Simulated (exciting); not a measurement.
# RbCl: the Cl L₂,₃ edge from the Bethe–Salpeter equation, part 2 of 2

Wanted: the near-edge spectrum and the bound core excitons at the Cl L₂,₃ edge of RbCl.

exciting sodium; X-ray absorption, core-level Bethe-Salpeter equation, exchange and statically screened direct term, Tamm-Dancoff, all-electron LAPW+lo PBE.

So far. Step 6 (Exchange alone): Maxima (height): 5.0 eV (0.23), 10.0 eV (0.72), 17.7 eV (0.83), 20.3 eV (0.90) and 21.9 eV (0.71). The spectrum differs from the independent-particle run by 4 % r.m.s. Step 7 (Direct term alone): Maxima (height): 1.5 eV (0.66), 5.5 eV (1.02), 7.2 eV (1.01), 10.9 eV (0.74) and 12.7 eV (0.67); 3 lower ones aren't listed. Against the singlet run the r.m.s. difference is 5 %. The highest maximum lies at 5.5 eV (1.02), against 7.2 eV (1.00).

The database entry behind the starting cell differs from later determinations by our own check (about 0.5 % short), so it need not match the best structure at ambient conditions.

**9. Coarser mesh**

Changed against the first singlet run: k mesh from 3×3×3 to 2×2×2.

input.xml reads:

```
<input>
  <title>RbCl</title>
  <structure speciespath="." autormt="false" epslat="1.0e-5">
    <crystal>
      <basevect>0.0000000000 6.1869633309 6.1869633309</basevect>
      <basevect>6.1869633309 0.0000000000 6.1869633309</basevect>
      <basevect>6.1869633309 6.1869633309 0.0000000000</basevect>
    </crystal>
    <species speciesfile="Rb.xml" rmt="2.464">
      <atom coord="0.0000000000 0.0000000000 0.0000000000"/>
    </species>
    <species speciesfile="Cl.xml" rmt="2.300">
      <atom coord="0.5000000000 0.5000000000 0.5000000000"/>
    </species>
  </structure>
  <groundstate do="skip" xctype="GGA_PBE" ngridk="4 4 4" rgkmax="7" gmaxvr="14" nempty="8" swidth="0.001" maxscl="100" epsengy="1e-5"/>
  <xs xstype="BSE" ngridk="2 2 2" ngridq="2 2 2" vkloff="0.097 0.273 0.493" rgkmax="7" nempty="35" gqmax="3" lmaxapwwf="5" lmaxemat="3" broad="0.01654" tevout="true">
    <energywindow intv="6.411 8.090" points="456"/>
    <screening screentype="full" nempty="56"/>
    <BSE xas="true" xasspecies="2" xasatom="1" xasedge="L23" bsetype="singlet" nstlxas="1 31"/>
    <qpointset>
      <qpoint>0 0 0</qpoint>
    </qpointset>
    <plan>
      <doonly task="xsgeneigvec"/>
      <doonly task="writepmatxs"/>
      <doonly task="scrgeneigvec"/>
      <doonly task="scrwritepmat"/>
      <doonly task="screen"/>
      <doonly task="scrcoulint"/>
    </plan>
  </xs>
</input>
```

input.xml for the exchange start (cutoff and plan only) reads:

```
  gqmax="2.5"
  <plan>
    <doonly task="exccoulint"/>
  </plan>
```

input.xml for the last start (plan only) reads:

```
  <plan>
    <doonly task="bse"/>
  </plan>
```

On the command line:

```sh
$ OMP_NUM_THREADS=1 mpirun -n 4 exciting
$ OMP_NUM_THREADS=1 mpirun -n 4 exciting
$ OMP_NUM_THREADS=4 exciting
```

Numbers of over 12 decimals in the logs are rounded to 6 here.

What it wrote:

```text
| EXCITING SODIUM started for task xsgeneigvec ( 301)                          =
One-shot GS runs for BSE calculations
One-shot GS runs for k+qmt/2 grids
Info(xsgeneigvec): Generating eigenvectors for Q-point      1
Info(xsgeneigvec): Generation of eigenvectors finished
| EXCITING SODIUM started for task writepmatxs ( 320)                          =
Info(writepmatxs): Momentum matrix elements finished
| EXCITING SODIUM started for task scrgeneigvec ( 401)                         =
One-shot GS runs for BSE calculations
One-shot GS runs for k+qmt/2 grids
[...]
Info(setup_bse_block): Setting up RR part of hamiltonian
Info(setup_bse_block): Singlet spin state
Info(bse): Diagonalizing RR Hamiltonian (TDA)
Info(bse): Invoking Lapack routine ZHEEVR
      1488 eigen solutions found in the interval:
         i1=       1 i2=    1488
Info(bse): Writing excition energies and oscillator strengths to text file.
Info(makespectrum_dist): Making spectrum using formula for coupling with time reversed AR basis.
Info(makespectrum_dist): Using formalism for vanishing momentum transfer.
Info(writederived): Writing quantities derived from the macroscopic dielectric function.
Info(bselauncher): Spectrum finished for iqmt=  1
Info(bselauncher): All done for BSE type singlet
```

Elapsed: 4.3 min, on 4 MPI ranks of Intel Xeon at 2.70GHz, shared host.

These settings are cheaper. The spectrum differs from the singlet run by 6 % r.m.s. The lowest bare transition of this run lies at 0.94 eV, against 0.47. A coarse mesh samples few band energies, and it inflates the long-range part of the attraction.

| E (eV) | first run | this run |
| --- | --- | --- |
| -4.0 | 0.02 | 0.02 |
| -3.0 | 0.04 | 0.04 |
| -2.0 | 0.09 | 0.09 |
| -1.0 | 0.19 | 0.19 |
| 0.0 | 0.35 | 0.35 |
| 1.0 | 0.48 | 0.43 |
| 2.0 | 0.58 | 0.62 |
| 3.0 | 0.51 | 0.49 |
| 4.0 | 0.52 | 0.48 |
| 5.0 | 0.71 | 0.76 |
| 6.0 | 0.88 | 0.88 |
| 7.0 | 0.96 | 0.98 |
| 8.0 | 0.84 | 0.78 |
| 9.0 | 0.62 | 0.68 |
| 10.0 | 0.59 | 0.66 |
| 11.0 | 0.74 | 0.68 |
| 12.0 | 0.64 | 0.64 |
| 13.0 | 0.66 | 0.60 |
| 14.0 | 0.64 | 0.72 |
| 15.0 | 0.63 | 0.61 |
| 16.0 | 0.59 | 0.58 |
| 17.0 | 0.49 | 0.54 |
| 18.0 | 0.47 | 0.51 |
| 19.0 | 0.40 | 0.38 |
| 20.0 | 0.35 | 0.39 |
| 21.0 | 0.31 | 0.34 |
| 22.0 | 0.34 | 0.39 |

**10. From independent particles to the full kernel**

| level | curve passes 0.15 (eV) | highest maximum (eV) | its height |
| --- | --- | --- | --- |
| IP | 3.9 | 20.2 | 0.87 |
| RPA | 4.0 | 20.3 | 0.90 |
| direct only | -1.7 | 5.5 | 1.02 |
| singlet | -1.7 | 7.2 | 1.00 |

| E (eV) | IP | RPA | direct only | singlet |
| --- | --- | --- | --- | --- |
| -4.0 | 0.01 | 0.01 | 0.03 | 0.02 |
| -3.0 | 0.01 | 0.01 | 0.04 | 0.04 |
| -2.0 | 0.01 | 0.01 | 0.10 | 0.09 |
| -1.0 | 0.01 | 0.01 | 0.21 | 0.19 |
| 0.0 | 0.02 | 0.02 | 0.39 | 0.35 |
| 1.0 | 0.05 | 0.04 | 0.53 | 0.48 |
| 2.0 | 0.09 | 0.09 | 0.62 | 0.58 |
| 3.0 | 0.12 | 0.12 | 0.55 | 0.51 |
| 4.0 | 0.17 | 0.15 | 0.56 | 0.52 |
| 5.0 | 0.25 | 0.23 | 0.78 | 0.71 |
| 6.0 | 0.23 | 0.21 | 0.92 | 0.88 |
| 7.0 | 0.26 | 0.24 | 0.99 | 0.96 |
| 8.0 | 0.31 | 0.28 | 0.82 | 0.84 |
| 9.0 | 0.44 | 0.40 | 0.61 | 0.62 |
| 10.0 | 0.77 | 0.72 | 0.58 | 0.59 |
| 11.0 | 0.68 | 0.64 | 0.73 | 0.74 |
| 12.0 | 0.61 | 0.59 | 0.63 | 0.64 |
| 13.0 | 0.59 | 0.56 | 0.64 | 0.66 |
| 14.0 | 0.68 | 0.64 | 0.61 | 0.64 |
| 15.0 | 0.74 | 0.71 | 0.60 | 0.63 |
| 16.0 | 0.77 | 0.75 | 0.56 | 0.59 |
| 17.0 | 0.78 | 0.77 | 0.46 | 0.49 |
| 18.0 | 0.81 | 0.81 | 0.45 | 0.47 |
| 19.0 | 0.75 | 0.76 | 0.37 | 0.40 |
| 20.0 | 0.86 | 0.88 | 0.33 | 0.35 |
| 21.0 | 0.71 | 0.75 | 0.30 | 0.31 |
| 22.0 | 0.67 | 0.71 | 0.32 | 0.34 |

**11. Summary of results**

```yaml
absorber_and_edge: Cl L₂,₃, atom 2
surroundings: 6 Rb at 3.27 Å (octahedral, site symmetry m-3m)
first_bright_state: -1.45 eV from the Kohn–Sham onset, on this mesh
highest_maximum: 7.2 eV
cost_of_the_bse_run: 17 min on 4 MPI ranks of Intel Xeon at 2.70GHz, shared host; the last task ran on as many threads
```

What this shows: Is a core exciton bound? Yes on this mesh: the first bright state (over 5 % of the brightest) lies at -1.45 eV from the Kohn–Sham onset and at -1.92 eV from the lowest bare transition of its own mesh. Exchange alone changes the independent-particle spectrum by 4 % r.m.s. Leaving exchange out of the full kernel changes the spectrum by 5 % r.m.s. Binding energies aren't converged on 27 k points, and fine structure above the first lines is partly noise of the mesh. The kernel cutoff is low for a compact core orbital, so the effect of exchange is a lower bound. The zero comes from the unshifted 4×4×4 ground-state mesh; it is exact only where the band minimum lies on that mesh. The conduction states carry no spin here, so the exchange coupling to the spinor core hole is only partly held. The Kohn–Sham onset, 186 eV, is no photon energy: the scale needs a rigid shift. No quasiparticle correction widens the gap or stretches the bands. Vibrations and energy-dependent lifetimes are left out. The structure is a published determination, not relaxed.

[Banner, clock and machine lines of the logs are left out without a mark of their own.]

[Logs are printed without paths, hosts, clocks, repeated set-up lines and the standing remarks that a program may print on its own settings, such as how far it seeks lower states.]

[Hosts, paths, dates, database ids (printed as entryN), source tags and the programs' standing remarks are cut or masked in the printed files.]
